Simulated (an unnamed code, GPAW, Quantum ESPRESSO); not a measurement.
# Monolayer H-NiS2: surface electronic structure

Wanted: the bands by layer, the work function or ionisation potential, and valence spectra of monolayer H-NiS2.

Calculated with the unnamed code, Quantum ESPRESSO 7.5 and GPAW 26.7.0; DFT, PBEsol, plane-wave PAW, default files, scalar-relativistic, in the first sound run; inputs show where later runs differ.

## (1) Set-up

The structure is hexagonal, space group P6_3/mmc (No. 194). The conventional cell has a = 3.516 Å, b = 3.516 Å, c = 9.985 Å, α = 90.00°, β = 90.00°, γ = 120.00°. Nearest to Ni lie 6 S at 2.30 Å. Nearest to S lie 1 S at 2.14 Å and 3 Ni at 2.30 Å. Farther neighbours and most contacts between anions are not listed.

## (2) The crystal that the slab is cut from

The crystal itself, as given and without relaxation, is the reference for what the surface changes.

The input, input.yaml:

```yaml
crystal:
  lattice:
    - [3.5162581064, 0.0, 0.0]
    - [-1.7581290532, 3.0451688464, 0.0]
    - [0.0, 0.0, 9.984633]
  atoms:
    - { symbol: Ni, position: [0.3333333333, 0.6666666667, 0.25], spin: 1.0 }
    - { symbol: Ni, position: [0.6666666667, 0.3333333333, 0.75], spin: 1.0 }
    - { symbol: S, position: [0.6666666667, 0.3333333333, 0.357337] }
    - { symbol: S, position: [0.6666666667, 0.3333333333, 0.142663] }
    - { symbol: S, position: [0.3333333333, 0.6666666667, 0.857337] }
    - { symbol: S, position: [0.3333333333, 0.6666666667, 0.642663] }
magnetization:
  spin_polarized: true
kpoints:
  mp_grid: { grid: [6, 6, 4] }
scf:
  occupations: { method: fermi_dirac, width: 0.05 }
  n_extra_bands: 4
hamiltonian:
  xc: pbesol
  pseudopotentials: { kind: paw }
output:
  forces: true
  stress: true
```

Run with:

```console
$ dft run input.yaml --threads 8 --pin off --max-ram 14336MiB --backend cpu --events-out ev --progress --plain --runs-dir out
```

Numbers of over 12 decimals in the logs are rounded to 6 here.

Output:

```text
Warning: the band count 34 (scf.n_extra_bands) hosts the net moment |M| = 2.0000 μB (N_el = 60) but caps the reachable moment at 2·n_bands − N_el = 8.0000 μB, below the 38 bands that the automatic rule leaves for it — a moment growing past the seed, or the majority channel's smearing tail, pins there with fewer empty majority states than that count leaves; raise or omit scf.n_extra_bands unless the cap is intended
scf.n_extra_bands = 4 over 30 filled bands (N_el = 60.0): the run solves 34 bands
Engine: dft, aarch64-unknown-linux-gnu
Pseudopotentials: kind: paw
Pseudopotential: Ni, paw, valence charge 18, recommended cutoff 420 eV (normal), Ni.paw
Pseudopotential: S, paw, valence charge 6, recommended cutoff 420 eV (normal), S.paw
Functional definition: PBEsol
  exchange = pbesol_x
  correlation = pbesol_c
Crystal: 6 atoms, lattice volume = 106.911 Å³
Basis set: ecut = 420 eV, 2091 PW (Γ), exchange–correlation on 48×48×144 points (8 copies of the dense FFT grid, shifted against one another)
Bands: 34, of which v1, the nominal top of the filled ones, is band 30 counted from 1 (29 counted from 0)
Symmetry: 24 space group operations
Space group: P63/mmc (ITA 194), of the structure as read, at distance tolerance 4.7e-5 Å
Magnetic group: BNS 194.263 (UNI 1493), of the structure as read, at distance tolerance 4.7e-5 Å
k-points: 21 of 144
Non-local potential: Ni, projectors of the file, l = 0: 3, l = 1: 2, l = 2: 3, l = 3: 1
Non-local potential: S, projectors of the file, l = 0: 2, l = 1: 2, l = 2: 2
PAW form: soft (Blöchl's): semilocal exchange-correlation on the pseudo side does not see the compensation charge
PAW frozen core: Ni, regenerated for the run's functional, and the local potential with it (the file was generated under x = pbe(κ = 0.804, μ = 0.219515), c = pbe(β = 0.066725))
PAW frozen core: S, regenerated for the run's functional, and the local potential with it (the file was generated under x = pbe(κ = 0.804, μ = 0.219515), c = pbe(β = 0.066725))
PAW one-centre angular grid: Ni, 590 points (default); XC on 64 Gauss nodes
PAW one-centre angular grid: S, 110 points (default); XC on 64 Gauss nodes
Initial density: superposition of atomic densities (chi_scale 0.1, normalization cell, long waves kept (reshape's long-wave potential 0.02 eV rms))
Starting moments: Σ|m| = 2 μB on 2 of 6 sites
Initial wavefunctions: pseudopotential atomic-orbital guess
Functional: x = pbesol(κ = 0.804, μ = 0.123457), c = pbesol(β = 0.046)
SCF iter   1: F=—  HF=-15144.995158 eV  |F-HF|=—  |Δ(HF+E_count)|=         —  Δρ=8.42e-2 (↑3.86e-2 ↓8.42e-2)  dr2=5.47e0  dr2_m=2.94e0  M=0.156 μB ∫|m|=0.361 μB  β_m=0.30  ethr=3.10e-3  ⟨swp⟩=6.3  Hψ=5834  notcnv=0
Mixer restart at iter 1: flushing history
preconditioner: auto → Kerker (q_TF=auto, 2.478 Å⁻¹)  [metal: Δε(μ)=0.015 eV  Ē_g=6.691 eV  σ=0.050 eV  W_gap=0.07  n_scr=36 (ndim 8)  ℏωp=23.8 eV  f_vac=0.020  D(μ)=2.59/eV (n_scr^D=12)]
spin=Collinear: Kerker preconditioning applied to the charge; magnetization (m = ρ↑ − ρ↓) channel mixes plain (no charge-response kernel on spin).
SCF iter   2: F=—  HF=-15148.076451 eV  |F-HF|=—  |Δ(HF+E_count)|=    3.08e0  Δρ=5.24e-2 (↑3.77e-2 ↓5.24e-2)  dr2=2.39e0  dr2_m=1.61e0  M=0.119 μB ∫|m|=0.295 μB  β_m=0.59  ethr=3.10e-3  ⟨swp⟩=2.0  Hψ=2456  notcnv=0
SCF iter   3: F=—  HF=-15150.732538 eV  |F-HF|=—  |Δ(HF+E_count)|=    2.66e0  Δρ=4.62e-2 (↑2.68e-2 ↓4.62e-2)  dr2=5.61e0  dr2_m=9.50e-2  M=0.032 μB ∫|m|=0.093 μB  β_m=0.48  ethr=3.10e-3  ⟨swp⟩=2.0  Hψ=2386  notcnv=0
SCF iter   4: F=—  HF=-15150.294743 eV  |F-HF|=—  |Δ(HF+E_count)|=   4.38e-1  Δρ=7.66e-3 (↑7.52e-3 ↓7.66e-3)  dr2=3.19e-1  dr2_m=8.22e-4  M=-0.003 μB ∫|m|=0.027 μB  β_m=0.74  ethr=3.10e-3  ⟨swp⟩=2.6  Hψ=2867  notcnv=0
SCF iter   5: F=—  HF=-15150.294655 eV  |F-HF|=—  |Δ(HF+E_count)|=   8.84e-5  Δρ=5.31e-3 (↑5.02e-3 ↓5.31e-3)  dr2=8.94e-2  dr2_m=4.95e-5  M=-0.000 μB ∫|m|=0.003 μB  β_m=0.87  ethr=5.31e-4  ⟨swp⟩=2.2  Hψ=2534  notcnv=0
SCF iter   6: F=—  HF=-15150.320615 eV  |F-HF|=—  |Δ(HF+E_count)|=   2.60e-2  Δρ=2.52e-3 (↑2.52e-3 ↓2.30e-3)  dr2=2.15e-2  dr2_m=1.35e-5  M=0.001 μB ∫|m|=0.003 μB  β_m=0.93  ethr=1.49e-4  ⟨swp⟩=2.1  Hψ=1999  notcnv=0
SCF iter   7: F=—  HF=-15150.320709 eV  |F-HF|=—  |Δ(HF+E_count)|=   9.44e-5  Δρ=1.30e-3 (↑1.25e-3 ↓1.30e-3)  dr2=5.97e-3  dr2_m=8.59e-7  M=0.000 μB ∫|m|=0.001 μB  β_m=0.97  ethr=3.58e-5  ⟨swp⟩=2.2  Hψ=2364  notcnv=0
SCF iter   8: F=—  HF=-15150.321562 eV  |F-HF|=—  |Δ(HF+E_count)|=   8.53e-4  Δρ=7.42e-4 (↑7.42e-4 ↓6.67e-4)  dr2=1.71e-3  dr2_m=1.48e-6  M=-0.000 μB ∫|m|=0.001 μB  β_m=0.97  ethr=9.95e-6  ⟨swp⟩=1.3  Hψ=1495  notcnv=0
SCF iter   9: F=—  HF=-15150.321507 eV  |F-HF|=—  |Δ(HF+E_count)|=   5.53e-5  Δρ=7.95e-5 (↑7.95e-5 ↓4.83e-5)  dr2=1.57e-5  dr2_m=4.52e-7  M=-0.000 μB ∫|m|=0.000 μB  β_m=0.98  ethr=2.84e-6  ⟨swp⟩=2.0  Hψ=1787  notcnv=0
SCF iter  10: F=—  HF=-15150.321528 eV  |F-HF|=—  |Δ(HF+E_count)|=   2.11e-5  Δρ=1.91e-5 (↑1.91e-5 ↓1.82e-5)  dr2=7.69e-7  dr2_m=4.49e-9  M=-0.000 μB ∫|m|=0.000 μB  β_m=0.99  ethr=2.62e-8  ⟨swp⟩=2.0  Hψ=2662  notcnv=0
SCF iter  11: F=—  HF=-15150.321529 eV  |F-HF|=—  |Δ(HF+E_count)|=   1.27e-6  Δρ=4.31e-6 (↑4.12e-6 ↓4.31e-6)  dr2=7.57e-8  dr2_m=4.01e-11  M=-0.000 μB ∫|m|=0.000 μB  β_m=1.00  ethr=1.28e-9  ⟨swp⟩=2.0  Hψ=2306  notcnv=0
SCF iter  12: F=-15150.321529 eV  HF=-15150.321529 eV  |F-HF|=3.95e-9  |Δ(HF+E_count)|=   8.05e-8  Δρ=2.03e-6 (↑2.03e-6 ↓1.81e-6)  dr2=1.19e-8  dr2_m=4.47e-11  M=0.000 μB ∫|m|=0.000 μB  ethr=1.26e-10  ⟨swp⟩=2.0  Hψ=5021  notcnv=0
SCF 1 converged in 12 iterations: F = -15150.321529 eV  dr2 = 1.19e-8
  greatest PAW one-centre occupation: 1.001 electrons in one spin orbital (limit 2), on the Ni atom at site 1 (counted from 0), in its partial waves of l = 1
WARN: the starting moments were not kept: the SCF closed with an absolute magnetisation of 7.7e-6 μB, where they sum to 2 μB in size (2 sites). That is at most 0.1 of that sum. Measured as dr2_m measures the in/out step, that magnetisation stands 4.6e-11 eV from none, at or under the dr2_threshold of 1.0e-7 eV: it is no larger than a step whose dr2_m would equal this threshold. The system may hold no moment; this SCF [...]
SCF converged after 12 iterations
Magnetization: 0.0000 μB (30.0000 up, 30.0000 down)
Absolute magnetization: 0.0000 μB (∫|ρ↑−ρ↓|, with the PAW one-centre terms)
Spin contamination: 0.0000 ħ² per cell (⟨S²⟩ above its minimum at these occupations)
Per-site moments (μB) at R_I (Å): [(2.4669878521991144e-6, 0.946950), (2.4669878522925735e-6, 0.946950), (1.5458693365236896e-9, 0.884169), (1.545869255781884e-9, 0.884169), (1.5458693973257629e-9, 0.884169), (1.545869378390784e-9, 0.884169)]
Free energy (F): -15150.321529 eV
Harris-Foulkes:  -15150.321529 eV  (|F-HF|=3.95e-9)
Internal energy: -15150.299947 eV  (E = F + TS)
E sigma→0 (E₀):  -15150.310738 eV
Entropy (-TS):   -0.021582 eV (-3.597 meV/atom)
Fermi energy:    8.676896 eV
--- Per-component energies (eV) ---
  E_band       = -903.363369
  E_kinetic    = 991.131204
  E_local      = -11691.114908  (includes V_loc(G=0)·N_el)
  E_nonlocal   = 1397.879592
  E_hartree    = 5021.250080
  E_xc         = -550.587105
  E_vxc        = -564.492171  (∫ρ·V_xc dr)
  E_paw        = -5533.258322  (= ΣΔE_a)
  E_vpaw       = -1079.278073  (= ΣTr[D̂ρ^β])
  E_aug_tail   = 0.000936  (compensation charges beyond the density's cutoff)
  E_ewald      = -4786.243799
  E_core_change = 0.642375  (= ΣΔE_core)
  E_smearing   = -0.021582  (= −TS)
  E_closure    = -0.000000  (closes the sum)
  Σ components = -15150.321529   (vs F -15150.321529, Δ=0.00e0)
--- Forces (eV/Å), atoms counted from 1 ---
  atom   1  Ni    -0.00000000    -0.00000000    -0.00000000
  atom   2  Ni     0.00000000     0.00000000     0.00000000
  atom   3  S      0.00000000     0.00000000    -0.10259367
  atom   4  S      0.00000000     0.00000000     0.10259367
  atom   5  S     -0.00000000    -0.00000000    -0.10259367
  atom   6  S     -0.00000000    -0.00000000     0.10259367
  max |Σ_I F_I| component: 4.05e-18 eV/Å
--- Stress (GPa, compression-positive) ---
       -4.789532      -0.000000       0.000000
       -0.000000      -4.789532       0.000000
        0.000000       0.000000      -1.081469
  P = ⅓ Tr σ = -3.5535 GPa (-35.535 kbar)
```

Run time: 1.9 s. Hardware: 8 threads of Arm Neoverse V2, shared host; peak memory 0.58 GiB; 11 s of CPU time.

The column dr2 measures how far the density is from self-consistency, as an energy; F and HF (Harris–Foulkes) agree once it is small.

Numbers from this step:

```
free energy             : -15150.3215 eV
energy at zero smearing : -15150.3107 eV
smearing term TS        : 0.02158 eV
Fermi energy            : 8.677 eV
symmetry operations     : 24
pressure                : -3.554 GPa
```

At this lattice the functional leaves a pressure of -3.6 GPa, which narrows the bands against the functional's own equilibrium. The starting moments died away, so the state found is non-magnetic.

## (3) Relaxing the atoms

System of this step: NiS2. The cell holds 3 atoms: 2 S and 1 Ni. Its edges and angles: a = 3.516 Å, b = 3.516 Å, c = 17.143 Å, α = 90.0°, β = 90.0°, γ = 120.0°. It derives from NiS2. How the cell was made: sheets cut from a layered crystal; 1 sheet. Regions: L1, 1 atom (1 S); L2, 1 atom (1 Ni); L3, 1 atom (1 S). Vacuum lies along c.

The cut or typed positions aren't at rest, and spectra shift with geometry, so the relaxation comes first. A dispersion term is on.

The input, input.yaml:

```yaml
crystal:
  lattice:
    - [3.516258106, 0.0, 0.0]
    - [-1.758129053, 3.045168846, 0.0]
    - [0.0, 0.0, 17.1434411046]
  atoms:
    - { symbol: S, position: [0.666666667, 0.333333333, 0.562514903] }
    - { symbol: Ni, position: [0.333333333, 0.666666667, 0.5], spin: 1.0 }
    - { symbol: S, position: [0.666666667, 0.333333333, 0.437485097] }
magnetization:
  spin_polarized: true
kpoints:
  mp_grid: { grid: [12, 12, 1] }
scf:
  occupations: { method: fermi_dirac, width: 0.05 }
  n_extra_bands: 8
hamiltonian:
  xc: pbesol
  pseudopotentials: { kind: paw }
  dispersion: d3bj
output:
  forces: true
  write_potential: true
  volumetric_format: []
relax:
  f_tol: 0.03
  max_steps: 45
  cell: { fix: [c, alpha, beta] }
```

Output:

```text
[...]
Crystal: 3 atoms, lattice volume = 183.565 Å³
Basis set: ecut = 420 eV, 3567 PW (Γ), exchange–correlation on 48×48×240 points (8 copies of the dense FFT grid, shifted against one another)
Bands: 23, of which v1, the nominal top of the filled ones, is band 15 counted from 1 (14 counted from 0)
Symmetry: 12 space group operations
[...]
k-points: 19 of 144 (time reversal used)
[...]
Starting moments: Σ|m| = 1 μB on 1 of 3 sites
[...]
iter 1 solved again at ethr=2.32e-3 eV; its pass at ethr=3.10e-3 eV (dr2=6.95e-1 eV) is discarded
SCF iter   1: F=—  HF=-7573.405360 eV  |F-HF|=—  |Δ(HF+E_count)|=         —  Δρ=1.76e-2 (↑1.25e-2 ↓1.76e-2)  dr2=7.17e-1  dr2_m=1.70e-1  M=0.544 μB ∫|m|=0.751 μB  β_m=0.30  ethr=2.32e-3  ⟨swp⟩=1.2  Hψ=6693  notcnv=0
[...]
spin=Collinear: LDOS preconditioning applied to the charge; magnetization (m = ρ↑ − ρ↓) channel mixes plain (no charge-response kernel on spin).
SCF iter   2: F=—  HF=-7574.212581 eV  |F-HF|=—  |Δ(HF+E_count)|=   8.07e-1  Δρ=1.36e-2 (↑1.15e-2 ↓1.36e-2)  dr2=2.49e-1  dr2_m=1.59e-1  M=0.473 μB ∫|m|=0.683 μB  β_m=0.61  ethr=2.32e-3  ⟨swp⟩=3.1  Hψ=1576  notcnv=0  defer=7
[...]
SCF iter  13: F=-7575.511872 eV  HF=-7575.511872 eV  |F-HF|=9.09e-12  |Δ(HF+E_count)|=  3.27e-11  Δρ=8.55e-9 (↑8.55e-9 ↓8.09e-9)  dr2=1.46e-13  dr2_m=8.82e-14  M=0.000 μB ∫|m|=0.000 μB  ethr=1.00e-12  ⟨swp⟩=5.4  Hψ=3945  notcnv=0
[...]
SCF 1 converged in 13 iterations: F = -7575.511872 eV  dr2 = 1.46e-13
[...]
relax step   1: F+E_penalty+E_count = -7575.51187150 eV  Δ(F+E_penalty+E_count) = +0.000e0 eV  max|allowed force component| = 5.433e-1 eV/Å  Δτ_max = 0.0000 Å  P = -1.368 GPa  Ω = 183.565 Å³  fix = [c, alpha, beta]  reactions: c -1.022 GPa  (13 SCF iters, accepted)
Crystal: 3 atoms, lattice volume = 179.996 Å³
Basis set: ecut = 420 eV, 3519 PW (Γ), exchange–correlation on 48×48×240 points (8 copies of the dense FFT grid, shifted against one another)
[...]
Starting moments: Σ|m| = 1 μB on 1 of 3 sites; this step starts from the density that it was given
[...]
SCF iter   8: F=-7575.543002 eV  HF=-7575.543002 eV  |F-HF|=1.45e-9  |Δ(HF+E_count)|=   5.52e-8  Δρ=1.09e-7 (↑9.34e-8 ↓1.09e-7)  dr2=3.00e-11  dr2_m=7.74e-12  M=0.000 μB ∫|m|=0.000 μB  ethr=2.61e-11  ⟨swp⟩=6.7  Hψ=4846  notcnv=0
the starting moments were not kept: the SCF closed with an absolute magnetisation of 3.7e-6 μB, where they sum to 1 μB in size (1 site). That is at most 0.1 of that sum. Measured as dr2_m measures the in/out step, that magnetisation stands 1.5e-11 eV from none, at or under the dr2_threshold of 3.0e-7 eV: it is no larger than a step whose dr2_m would equal this threshold.
SCF 2 converged in 8 iterations: F = -7575.543002 eV  dr2 = 3.00e-11
relax step   2: F+E_penalty+E_count = -7575.54300232 eV  Δ(F+E_penalty+E_count) = -3.113e-2 eV  max|allowed force component| = 2.437e-1 eV/Å  Δτ_max = 0.0049 Å  P = -0.746 GPa  Ω = 179.996 Å³  energy of the carried Pulay correction = +1.282e-4 eV  fix = [c, alpha, beta]  reactions: c -0.469 GPa  (8 SCF iters, dr2 threshold 3.00e-7 eV, accepted)
Crystal: 3 atoms, lattice volume = 175.187 Å³
Basis set: ecut = 420 eV, 3417 PW (Γ), exchange–correlation on 48×48×240 points (8 copies of the dense FFT grid, shifted against one another)
[...]
SCF iter   9: F=-7575.556423 eV  HF=-7575.556423 eV  |F-HF|=1.59e-9  |Δ(HF+E_count)|=   6.06e-8  Δρ=8.94e-8 (↑8.94e-8 ↓8.54e-8)  dr2=9.46e-12  dr2_m=6.35e-12  M=0.000 μB ∫|m|=0.000 μB  ethr=1.03e-12  ⟨swp⟩=5.2  Hψ=4587  notcnv=0
[...]
SCF 3 converged in 9 iterations: F = -7575.556423 eV  dr2 = 9.46e-12
relax step   3: F+E_penalty+E_count = -7575.55642263 eV  Δ(F+E_penalty+E_count) = -1.342e-2 eV  max|allowed force component| = 1.411e-1 eV/Å  Δτ_max = 0.0028 Å  P = +0.120 GPa  Ω = 175.187 Å³  energy of the carried Pulay correction = +3.050e-4 eV  fix = [c, alpha, beta]  reactions: c +0.267 GPa  (9 SCF iters, dr2 threshold 3.00e-7 eV, accepted)
[...]
relax step   4: F+E_penalty+E_count = -7575.55702259 eV  Δ(F+E_penalty+E_count) = -6.000e-4 eV  max|allowed force component| = 9.079e-2 eV/Å  Δτ_max = 0.0026 Å  P = +0.041 GPa  Ω = 175.215 Å³  energy of the carried Pulay correction = +3.040e-4 eV  fix = [c, alpha, beta]  reactions: c +0.170 GPa  (6 SCF iters, dr2 threshold 3.00e-7 eV, accepted)
[...]
relax step   5: F+E_penalty+E_count = -7575.55837528 eV  Δ(F+E_penalty+E_count) = -1.353e-3 eV  max|allowed force component| = 2.306e-4 eV/Å  Δτ_max = 0.0134 Å  P = -0.002 GPa  Ω = 173.394 Å³  energy of the carried Pulay correction = +3.722e-4 eV  fix = [c, alpha, beta]  reactions: c -0.007 GPa  (9 SCF iters, dr2 threshold 3.00e-7 eV, accepted)
[...]
SCF iter  10: F=-7575.557980 eV  HF=-7575.557980 eV  |F-HF|=5.46e-12  |Δ(HF+E_count)|=  1.38e-10  Δρ=4.99e-8 (↑4.99e-8 ↓4.65e-8)  dr2=1.29e-11  dr2_m=5.41e-15  M=0.000 μB ∫|m|=0.000 μB  ethr=1.00e-12  ⟨swp⟩=6.2  Hψ=4227  notcnv=0
[...]
SCF 6 converged in 10 iterations: F = -7575.557980 eV  dr2 = 1.29e-11
relax step   6: F+E_penalty+E_count = -7575.55797983 eV  Δ(F+E_penalty+E_count) = +3.954e-4 eV  max|allowed force component| = 5.629e-4 eV/Å  Δτ_max = 0.0000 Å  P = -0.000 GPa  Ω = 173.394 Å³  fix = [c, alpha, beta]  reactions: c -0.005 GPa  stress off target by 1.88e-3 GPa on what of the cell is left free  SCF on the basis re-selected at this cell (its energy is not comparable with the rows above)  (10 SCF iters)
basis re-selected at this cell: Δ(F+E_penalty+E_count) = +3.954e-4 eV, ΔP = +0.002 GPa vs the last step (what re-selecting the basis moved, of the pressure what is left beyond the Pulay correction that the steps carried, after the strain that the cell walked since its last selection, with what the two solves' SCF thresholds leave and, on support functions, any second-order correction that the steps lacked; it is no m [...]
SCF converged after 10 iterations
Magnetization: 0.0000 μB (15.0000 up, 15.0000 down)
Absolute magnetization: 0.0000 μB (∫|ρ↑−ρ↓|, with the PAW one-centre terms)
[...]
Per-site moments (μB) at R_I (Å): [(1.2848788600662742e-9, 0.890997), (6.909154023048825e-8, 0.927841), (1.284878951818878e-9, 0.890997)]
Free energy (F): -7575.557980 eV
[...]
Internal energy: -7575.546195 eV  (E = F + TS)
E sigma→0 (E₀):  -7575.552088 eV
Entropy (-TS):   -0.011784 eV (-3.928 meV/atom)
Fermi energy:    -0.011314 eV
[...]
--- Forces (eV/Å), atoms counted from 1 ---
  atom   1  S      0.00000000    -0.00000000     0.00056286
  atom   2  Ni     0.00000000     0.00000000     0.00000000
  atom   3  S      0.00000000    -0.00000000    -0.00056286
  max |Σ_I F_I| component: 1.04e-17 eV/Å
--- Stress (GPa, compression-positive) ---
        0.001878       0.000000       0.000000
        0.000000       0.001878       0.000000
        0.000000       0.000000      -0.005050
  P = ⅓ Tr σ = -0.0004 GPa (-0.004 kbar)
--- Band table (eV; the first three rows and the last of 38) ---
  k-point 0 ↑: bands = [... 11 lower, -1.8878, -0.1172, 0.1321, 0.1321, 0.3118, 0.3118, 2.5483, 3.4944, ... 4 higher]
  k-point 1 ↑: bands = [... 11 lower, -1.9344, -0.2164, -0.1910, -0.0330, 0.2045, 0.3515, 3.0012, 3.6089, ... 4 higher]
  k-point 2 ↑: bands = [... 11 lower, -2.0897, -0.8181, -0.7290, -0.4379, 0.4034, 0.4508, 3.7229, 3.9525, ... 4 higher]
  k-point 18 ↓: bands = [... 11 lower, -2.7737, -2.7441, -2.5378, -1.4477, -0.0297, 1.9948, 5.2068, 5.8903, ... 4 higher]
--- Relaxed structure (5 steps of the walk, 5 accepted, 1 SCFs on fresh bases) ---
  F+E_penalty+E_count = -7575.55797983 eV   max|allowed force component| = 5.629e-4 eV/Å   (the final SCF, on the basis selected at the relaxed cell)
  cell:  # Å, volume = 173.3945 Å³
    - [3.417459, 0, 0.0]
    - [-1.708729, 2.959606, 0.0]
    - [0.0, 0.0, 17.1434411046]
  atoms:
    - { symbol: S, position: [0.666667, 0.333333, 0.562998] }
    - { symbol: Ni, position: [0.333333, 0.666667, 0.500000] }
    - { symbol: S, position: [0.666667, 0.333333, 0.437002] }
```

Wall time 12 s (8 threads); peak memory 0.64 GiB; 83 s of CPU time.

Step by step:

```csv
step,energy less that of the first step (eV),largest force component (eV/Å),pressure (GPa),volume (Å³)
1,0.0000,0.5433,-1.37,183.57
2,-0.0311,0.2437,-0.75,180.00
3,-0.0446,0.1411,0.12,175.19
4,-0.0452,0.0908,0.04,175.22
5,-0.0465,0.0002,0.00,173.39
6*,-0.0461,0.0006,0.00,173.39
```

Relaxation steps marked * repeat the geometry before them on a plane-wave basis chosen anew for their cell, so energy and pressure can jump there.

The run keeps the 12 symmetry operations that it works with, so distortions that break them were not tested.

| cell as run | before | after | change |
| --- | --- | --- | --- |
| a (Å) | 3.516 | 3.417 | -2.8 % |
| b (Å) | 3.516 | 3.417 | -2.8 % |

The relaxed structure:

```xyz
3
Lattice="3.4175 0.0000 0.0000 -1.7087 2.9596 0.0000 0.0000 0.0000 17.1434" Properties=species:S:1:pos:R:3
S     1.7087    0.9865    9.6517
Ni    0.0000    1.9731    8.5717
S     1.7087    0.9865    7.4917
```

This step gave:

| Property | Result |
| --- | --- |
| free energy | -7575.5580 eV |
| energy at zero smearing | -7575.5521 eV |
| smearing term TS | 0.01178 eV |
| Fermi energy | -0.01131 eV |
| symmetry operations | 12 |
| pressure | -4.31e-4 GPa |
| work function, upper face | 3.964 eV |
| work function, lower face | 3.964 eV |

The relaxation ends with a largest force component of 5.6e-4 eV/Å. No moment survives the cycle: this start ends non-magnetic.

(Continued in part 2 of 7.)

[Logs are printed without paths, hosts, clocks, repeated set-up lines and the standing remarks that a program may print on its own settings, such as how far it seeks lower states.]

[Hosts, paths, dates, database ids (printed as entryN), source tags and the programs' standing remarks are cut or masked in the printed files.]

[Maps of the electrostatic potential energy from the unnamed code leave out the sawtooth potential of an applied field or a dipole correction, so their vacuum need not be flat; work functions include it.]
